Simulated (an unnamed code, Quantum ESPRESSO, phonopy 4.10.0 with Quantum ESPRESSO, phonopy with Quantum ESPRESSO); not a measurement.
**ThTe (Pm-3m): zone-centre modes from displaced atoms**

Is this structure of ThTe (Pm-3m) stable at the zone centre?

Method: DFT LDA, scalar-relativistic, plane waves, norm-conserving (PseudoDojo; actinides from the unnamed code's generator) pseudopotentials (first level), in Quantum ESPRESSO 7.5.

## Step 1: The starting structure

It takes space group Pm-3m (No. 221, cubic). Conventional cell: a = 3.838 Å, b = 3.838 Å, c = 3.838 Å, α = 90.00°, β = 90.00°, γ = 90.00°. Nearest to Th lie 8 Te at 3.32 Å. Nearest to Te lie 8 Th at 3.32 Å. Farther neighbours and most contacts between anions are not listed.

As a file:

```cif
data_structure
_symmetry_space_group_name_H-M 'Pm-3m'
_symmetry_Int_Tables_number 221
_cell_length_a 3.8380
_cell_length_b 3.8380
_cell_length_c 3.8380
_cell_angle_alpha 90.000
_cell_angle_beta 90.000
_cell_angle_gamma 90.000
_cell_volume 56.53
loop_
_atom_site_label
_atom_site_type_symbol
_atom_site_symmetry_multiplicity
_atom_site_Wyckoff_symbol
_atom_site_fract_x
_atom_site_fract_y
_atom_site_fract_z
_atom_site_occupancy
Th1 Th 1 b 0.50000 0.50000 0.50000 1
Te1 Te 1 a 0.00000 0.00000 0.00000 1
```

## Step 2: A probe with smearing

A cheap run with smearing and empty bands tells whether the crystal has a gap, which sets the smearing width and the k meshes later on.

This step: DFT LDA, scalar-relativistic, plane waves, PAW (unnamed code).

Input file input.yaml:

```yaml
crystal:
  lattice:
    - [3.838, 0.0, 0.0]
    - [0.0, 3.838, 0.0]
    - [0.0, 0.0, 3.838]
  atoms:
    - { symbol: Th, position: [0.5, 0.5, 0.5] }
    - { symbol: Te, position: [0.0, 0.0, 0.0] }
kpoints:
  mp_grid: { grid: [6, 6, 6] }
hamiltonian:
  xc: lda
scf:
  occupations: { method: gaussian, width: 0.1 }
output:
  forces: true
  stress: true
  eigenvalues: true
```

The run is started by

```console
> dft run input.yaml --threads 2 --pin off --max-ram 5120MiB --backend cpu --events-out ev --progress --plain --runs-dir out
```

Numbers of over 12 decimals in the logs are rounded to 6 here.

What it wrote:

```text
Engine: dft, x86_64-unknown-linux-gnu
Pseudopotentials: kind: paw
Pseudopotential: Th, paw, valence charge 12, recommended cutoff 420 eV (normal), Th.paw
Pseudopotential: Te, paw, valence charge 16, recommended cutoff 420 eV (normal), Te.paw
Functional definition: SPW92
  exchange = slater_x
  correlation = pw_c
Crystal: 2 atoms, lattice volume = 56.535 Å³
Basis set: ecut = 420 eV, 1141 PW (Γ)
Bands: 18, of which v1, the nominal top of the filled ones, is band 14 counted from 1 (13 counted from 0)
Symmetry: 48 space group operations
Space group: Pm-3m (ITA 221), of the structure as read, at distance tolerance 3.8e-5 Å
k-points: 20 of 216
Non-local potential: Th, projectors of the file, l = 0: 3, l = 1: 2, l = 2: 2, l = 3: 3
Non-local potential: Te, projectors of the file, l = 0: 2, l = 1: 2, l = 2: 2, l = 3: 2
PAW form: soft (Blöchl's): semilocal exchange-correlation on the pseudo side does not see the compensation charge
[...]
E_ewald      = -2706.710148
  E_core_change = 0.919540  (= ΣΔE_core)
  E_smearing   = -0.000023  (= −TS)
  E_closure    = -0.000000  (closes the sum)
  Σ components = -19701.918441   (vs F -19701.918441, Δ=0.00e0)
--- Forces (eV/Å), atoms counted from 1 ---
  atom   1  Th    -0.00000000     0.00000000     0.00000000
  atom   2  Te     0.00000000    -0.00000000     0.00000000
  max |Σ_I F_I| component: 2.63e-30 eV/Å
--- Stress (GPa, compression-positive) ---
       -4.493784       0.000000       0.000000
        0.000000      -4.493784       0.000000
        0.000000       0.000000      -4.493784
  P = ⅓ Tr σ = -4.4938 GPa (-44.938 kbar)
--- Band table (eV; the first three rows and the last of 20) ---
  k-point 0: bands = [... 10 lower, 13.2240, 13.2240, 13.2534, 13.2534, 13.2534, 16.5244, 16.5244, 16.5244]
  k-point 1: bands = [... 10 lower, 11.4893, 13.0268, 13.0268, 13.3902, 14.3111, 16.3480, 16.5003, 16.5003]
  k-point 2: bands = [... 10 lower, 9.5871, 12.5783, 12.5783, 13.8277, 15.7852, 15.8683, 16.5298, 16.5298]
  k-point 19: bands = [... 10 lower, 9.4394, 9.4394, 9.4394, 16.6470, 16.6470, 16.6470, 17.2062, 17.2062]
[key lines of the parts left out:]
SCF converged after 6 iterations
Free energy (F): -19701.918441 eV
Fermi energy:    15.263655 eV
```

Wall time 0.52 s (2 threads of AMD EPYC 9R14 (Zen 4), shared host); peak memory 0.38 GiB.

Worked out from the results:

```
pressure          : -4.494 GPa
volume per atom   : 28.27 Å³
gap on the k-mesh : 0 eV
```

No gap opens on this mesh, so smearing is kept; the start stands at -4.5 GPa.

## Step 3: Displaced cells, Quantum ESPRESSO LDA

At the zone centre all cells move alike, so single atoms of the unit cell are moved, by 0.02 Å along the few directions that symmetry leaves unlike. Plane waves with NC (PseudoDojo; actinides from the unnamed code's generator) potentials: the basis doesn't move with the atoms and converges with the cutoff.

This step: DFT LDA, scalar-relativistic, plane waves, norm-conserving (PseudoDojo; actinides from the unnamed code's generator) pseudopotentials (Quantum ESPRESSO 7.5).

Input file forces.py:

```python
import os
import numpy as np
from ase.io import read, write
from ase.calculators.espresso import Espresso, EspressoProfile
from glob import glob

def calculator(label):
    return Espresso(profile=EspressoProfile(command='mpirun -n 2 pw.x -nk 2', pseudo_dir=os.path.abspath('pseudo')), directory=label,
                    pseudopotentials={'Th': 'Th.upf', 'Te': 'Te.upf'}, kpts=(12, 12, 12),
                    input_data=dict(ecutwfc=122.0, ecutrho=488.0, occupations='smearing', smearing='fd', degauss=0.00735, conv_thr=1e-10,
                                    mixing_beta=0.7, electron_maxstep=200, tprnfor=True, tstress=False))

forces = []
for name in sorted(glob('POSCAR-*')):
    atoms = read(name, format='vasp')
    atoms.calc = calculator(name.replace('POSCAR', 'disp'))
    forces.append(atoms.get_forces())
    print(name, 'energy', round(atoms.get_potential_energy(), 6), 'eV  largest force', round(float(abs(forces[-1]).max()), 5), 'eV/A', flush=True)
np.save('forces.npy', np.array(forces))
```

Input file POSCAR:

```
Th Te
 1.0000000000000000
     3.8380000000000001    0.0000000000000000    0.0000000000000000
     0.0000000000000000    3.8380000000000001    0.0000000000000000
     0.0000000000000000    0.0000000000000000    3.8380000000000001
 Th  Te 
   1   1
Direct
  0.5000000000000000  0.5000000000000000  0.5000000000000000
  0.0000000000000000  0.0000000000000000  0.0000000000000000
```

Input file displace.py:

```python
import phonopy
from phonopy.interface.calculator import read_crystal_structure, write_supercells_with_displacements

cell, info = read_crystal_structure('POSCAR', interface_mode='vasp')
ph = phonopy.Phonopy(cell, supercell_matrix=[1, 1, 1], primitive_matrix='P')
ph.generate_displacements(distance=0.02)
write_supercells_with_displacements('vasp', ph.supercell, ph.supercells_with_displacements)
ph.save('phonopy_disp.yaml')
print(len(ph.supercells_with_displacements), 'displaced supercells of', len(ph.supercell), 'atoms')
```

The run is started by

```console
> python displace.py
> python forces.py
```

What it wrote:

```text
POSCAR-001 energy -14655.012982 eV  largest force 0.07756 eV/A
POSCAR-002 energy -14655.012982 eV  largest force 0.07754 eV/A
```

The largest force component is 0.078 eV/Å.

## Step 4: From forces to phonons, Quantum ESPRESSO LDA

Forces over shifts give the constants, symmetry fills in the rest, and the drift of the forces is removed so that the acoustic modes vanish at Γ.

Input file phonons.py:

```python
import numpy as np
import phonopy

ph = phonopy.load('phonopy_disp.yaml', produce_fc=False, is_nac=False)
f = np.load('forces.npy')
ph.forces = f - f.mean(axis=1, keepdims=True)
ph.produce_force_constants()
ph.symmetrize_force_constants()
ph.run_qpoints([[0, 0, 0]])
print('THz', np.round(ph.qpoints.frequencies[0], 3))
ph.set_irreps([0, 0, 0], degeneracy_tolerance=0.05)
ph.show_irreps()
```

The run is started by

```console
> python phonons.py
```

What it wrote:

```text
THz [-0.    -0.     0.     3.393  3.393  3.393]

-------------------------------
  Irreducible representations
-------------------------------
q-point: [0. 0. 0.]
Point group: m-3m
Point group at q-point: m-3m

Original rotation matrices:

     1         2         3         4         5         6
 --------  --------  --------  --------  --------  --------
  1  0  0  -1  0  0   0 -1  0   0  1  0  -1  0  0   1  0  0
  0  1  0   0 -1  0   1  0  0  -1  0  0   0 -1  0   0  1  0
  0  0  1   0  0 -1   0  0  1   0  0 -1   0  0  1   0  0 -1

     7         8         9        10        11        12
 --------  --------  --------  --------  --------  --------
  0  1  0   0 -1  0   1  0  0  -1  0  0   0 -1  0   0  1  0
 -1  0  0   1  0  0   0 -1  0   0  1  0  -1  0  0   1  0  0
  0  0  1   0  0 -1   0  0 -1   0  0  1   0  0 -1   0  0  1

    13        14        15        16        17        18
 --------  --------  --------  --------  --------  --------
 -1  0  0   1  0  0   0  1  0   0 -1  0   0  0  1   0  0 -1
  0  1  0   0 -1  0   1  0  0  -1  0  0   1  0  0  -1  0  0
  0  0 -1   0  0  1   0  0 -1   0  0  1   0  1  0   0 -1  0

    19        20        21        22        23        24
 --------  --------  --------  --------  --------  --------
  0  0  1   0  0 -1   0  0  1   0  0 -1   0  0  1   0  0 -1
  0 -1  0   0  1  0  -1  0  0   1  0  0   0  1  0   0 -1  0
  1  0  0  -1  0  0   0 -1  0   0  1  0  -1  0  0   1  0  0

    25        26        27        28        29        30
 --------  --------  --------  --------  --------  --------
  0  0 -1   0  0  1   0  0 -1   0  0  1   0  0 -1   0  0  1
  1  0  0  -1  0  0   0 -1  0   0  1  0  -1  0  0   1  0  0
  0 -1  0   0  1  0  -1  0  0   1  0  0   0  1  0   0 -1  0

    31        32        33        34        35        36
 --------  --------  --------  --------  --------  --------
  0  0 -1   0  0  1   0  1  0   0 -1  0   1  0  0  -1  0  0
[...]
37        38        39        40        41        42
 --------  --------  --------  --------  --------  --------
[...]
43        44        45        46        47        48
 --------  --------  --------  --------  --------  --------
[...]
Transformation matrix:

 1.000  0.000  0.000
 0.000  1.000  0.000
 0.000  0.000  1.000

Rotation matrices after transformation matrix:

     E         i        C4        S4       C4^2       sgh
 --------  --------  --------  --------  --------  --------
[...]
C4        S4       C4^2       sgh       C2        sgd
 --------  --------  --------  --------  --------  --------
[...]
C4^2       sgh       C2        sgd       C3        S6
 --------  --------  --------  --------  --------  --------
[...]
C2        sgd       C3        S6        C4        S4
 --------  --------  --------  --------  --------  --------
[...]
C3        S6        C2        sgd       C3        S6
 --------  --------  --------  --------  --------  --------
[...]
C4        S4        C3        S6        C4        S4
 --------  --------  --------  --------  --------  --------
[...]
0  1  0   0 -1  0   0  0  1   0  0 -1   0  0  1   0  0 -1
  1  0  0  -1  0  0   1  0  0  -1  0  0   0 -1  0   0  1  0

    C3        S6        C2        sgd       C3        S6
 --------  --------  --------  --------  --------  --------
  0 -1  0   0  1  0  -1  0  0   1  0  0   0 -1  0   0  1  0
  0  0  1   0  0 -1   0  0  1   0  0 -1   0  0 -1   0  0  1
 -1  0  0   1  0  0   0  1  0   0 -1  0   1  0  0  -1  0  0

    C2        sgd       C3        S6        C4        S4
 --------  --------  --------  --------  --------  --------
 -1  0  0   1  0  0   0  1  0   0 -1  0   1  0  0  -1  0  0
  0  0 -1   0  0  1   0  0 -1   0  0  1   0  0 -1   0  0  1
  0 -1  0   0  1  0  -1  0  0   1  0  0   0  1  0   0 -1  0

Character table:

  1 (  -0.000): T1u
    ( 3,   0.0) ( 3, 180.0) ( 1,   0.0) ( 1, 180.0) ( 1, 180.0) ( 1,   0.0)
    ( 1,   0.0) ( 1, 180.0) ( 1, 180.0) ( 1,   0.0) ( 1, 180.0) ( 1,   0.0)
    ( 1, 180.0) ( 1,   0.0) ( 1, 180.0) ( 1,   0.0) ( 0,   0.0) ( 0,   0.0)
    ( 1, 180.0) ( 1,   0.0) ( 0,   0.0) ( 0,   0.0) ( 1,   0.0) ( 1, 180.0)
    ( 0,   0.0) ( 0,   0.0) ( 1, 180.0) ( 1,   0.0) ( 0,   0.0) ( 0,   0.0)
    ( 1,   0.0) ( 1, 180.0) ( 0,   0.0) ( 0,   0.0) ( 1,   0.0) ( 1, 180.0)
    ( 0,   0.0) ( 0,   0.0) ( 1, 180.0) ( 1,   0.0) ( 0,   0.0) ( 0,   0.0)
    ( 1, 180.0) ( 1,   0.0) ( 0,   0.0) ( 0,   0.0) ( 1,   0.0) ( 1, 180.0)

  4 (   3.393): T1u
    ( 3,   0.0) ( 3, 180.0) ( 1,   0.0) ( 1, 180.0) ( 1, 180.0) ( 1,   0.0)
    ( 1,   0.0) ( 1, 180.0) ( 1, 180.0) ( 1,   0.0) ( 1, 180.0) ( 1,   0.0)
    ( 1, 180.0) ( 1,   0.0) ( 1, 180.0) ( 1,   0.0) ( 0,   0.0) ( 0,   0.0)
    ( 1, 180.0) ( 1,   0.0) ( 0,   0.0) ( 0,   0.0) ( 1,   0.0) ( 1, 180.0)
    ( 0,   0.0) ( 0,   0.0) ( 1, 180.0) ( 1,   0.0) ( 0,   0.0) ( 0,   0.0)
    ( 1,   0.0) ( 1, 180.0) ( 0,   0.0) ( 0,   0.0) ( 1,   0.0) ( 1, 180.0)
    ( 0,   0.0) ( 0,   0.0) ( 1, 180.0) ( 1,   0.0) ( 0,   0.0) ( 0,   0.0)
    ( 1, 180.0) ( 1,   0.0) ( 0,   0.0) ( 0,   0.0) ( 1,   0.0) ( 1, 180.0)
```

Worked out from the results:

- highest optical zone-centre mode (no LO-TO term): 113.2 cm⁻¹
- lowest optical zone-centre mode: 113.2 cm⁻¹

No LO-TO term; unit eigenvectors of the mass-weighted matrix. Modes at Γ, with each element's share of the kinetic energy:

```csv
mode,frequency (cm⁻¹),symmetry,Th %,Te %
1,0.0,T1u,65,35
2,0.0,T1u,65,35
3,0.0,T1u,65,35
4,113.2,T1u,35,65
5,113.2,T1u,35,65
6,113.2,T1u,35,65
```

Displacements in mode 4 (113.2 cm⁻¹), the largest set to 1:
```
Th1  0.00  0.00 -0.55
Te2  0.00  0.00  1.00
```

The lowest optical mode at Γ lies at 113 cm⁻¹.

## Step 5: What came out

| Item | Value |
| --- | --- |
| highest optical zone-centre mode (no LO-TO term) (first level) | 113.2 cm⁻¹ |

What this shows: With Quantum ESPRESSO LDA the optical modes of ThTe at the zone centre lie at 113 cm⁻¹, so it is stable at Γ. These are harmonic frequencies in the cell as listed, which was not relaxed: anharmonic shifts and linewidths are left out, and soft modes can hang on that cell. Spin-orbit coupling is left out, which can matter for the heavy elements here. The functional closes or nearly closes the gap here, so the crystal was run with smearing as for a metal, whatever it is in nature.

[Host names and launcher messages were left out of these logs when they were recorded.]

[Logs are printed without paths, hosts, clocks, repeated set-up lines and the standing remarks that a program may print on its own settings, such as how far it seeks lower states.]

[Hosts, paths, dates, database ids (printed as entryN), source tags and the programs' standing remarks are cut or masked in the printed files.]
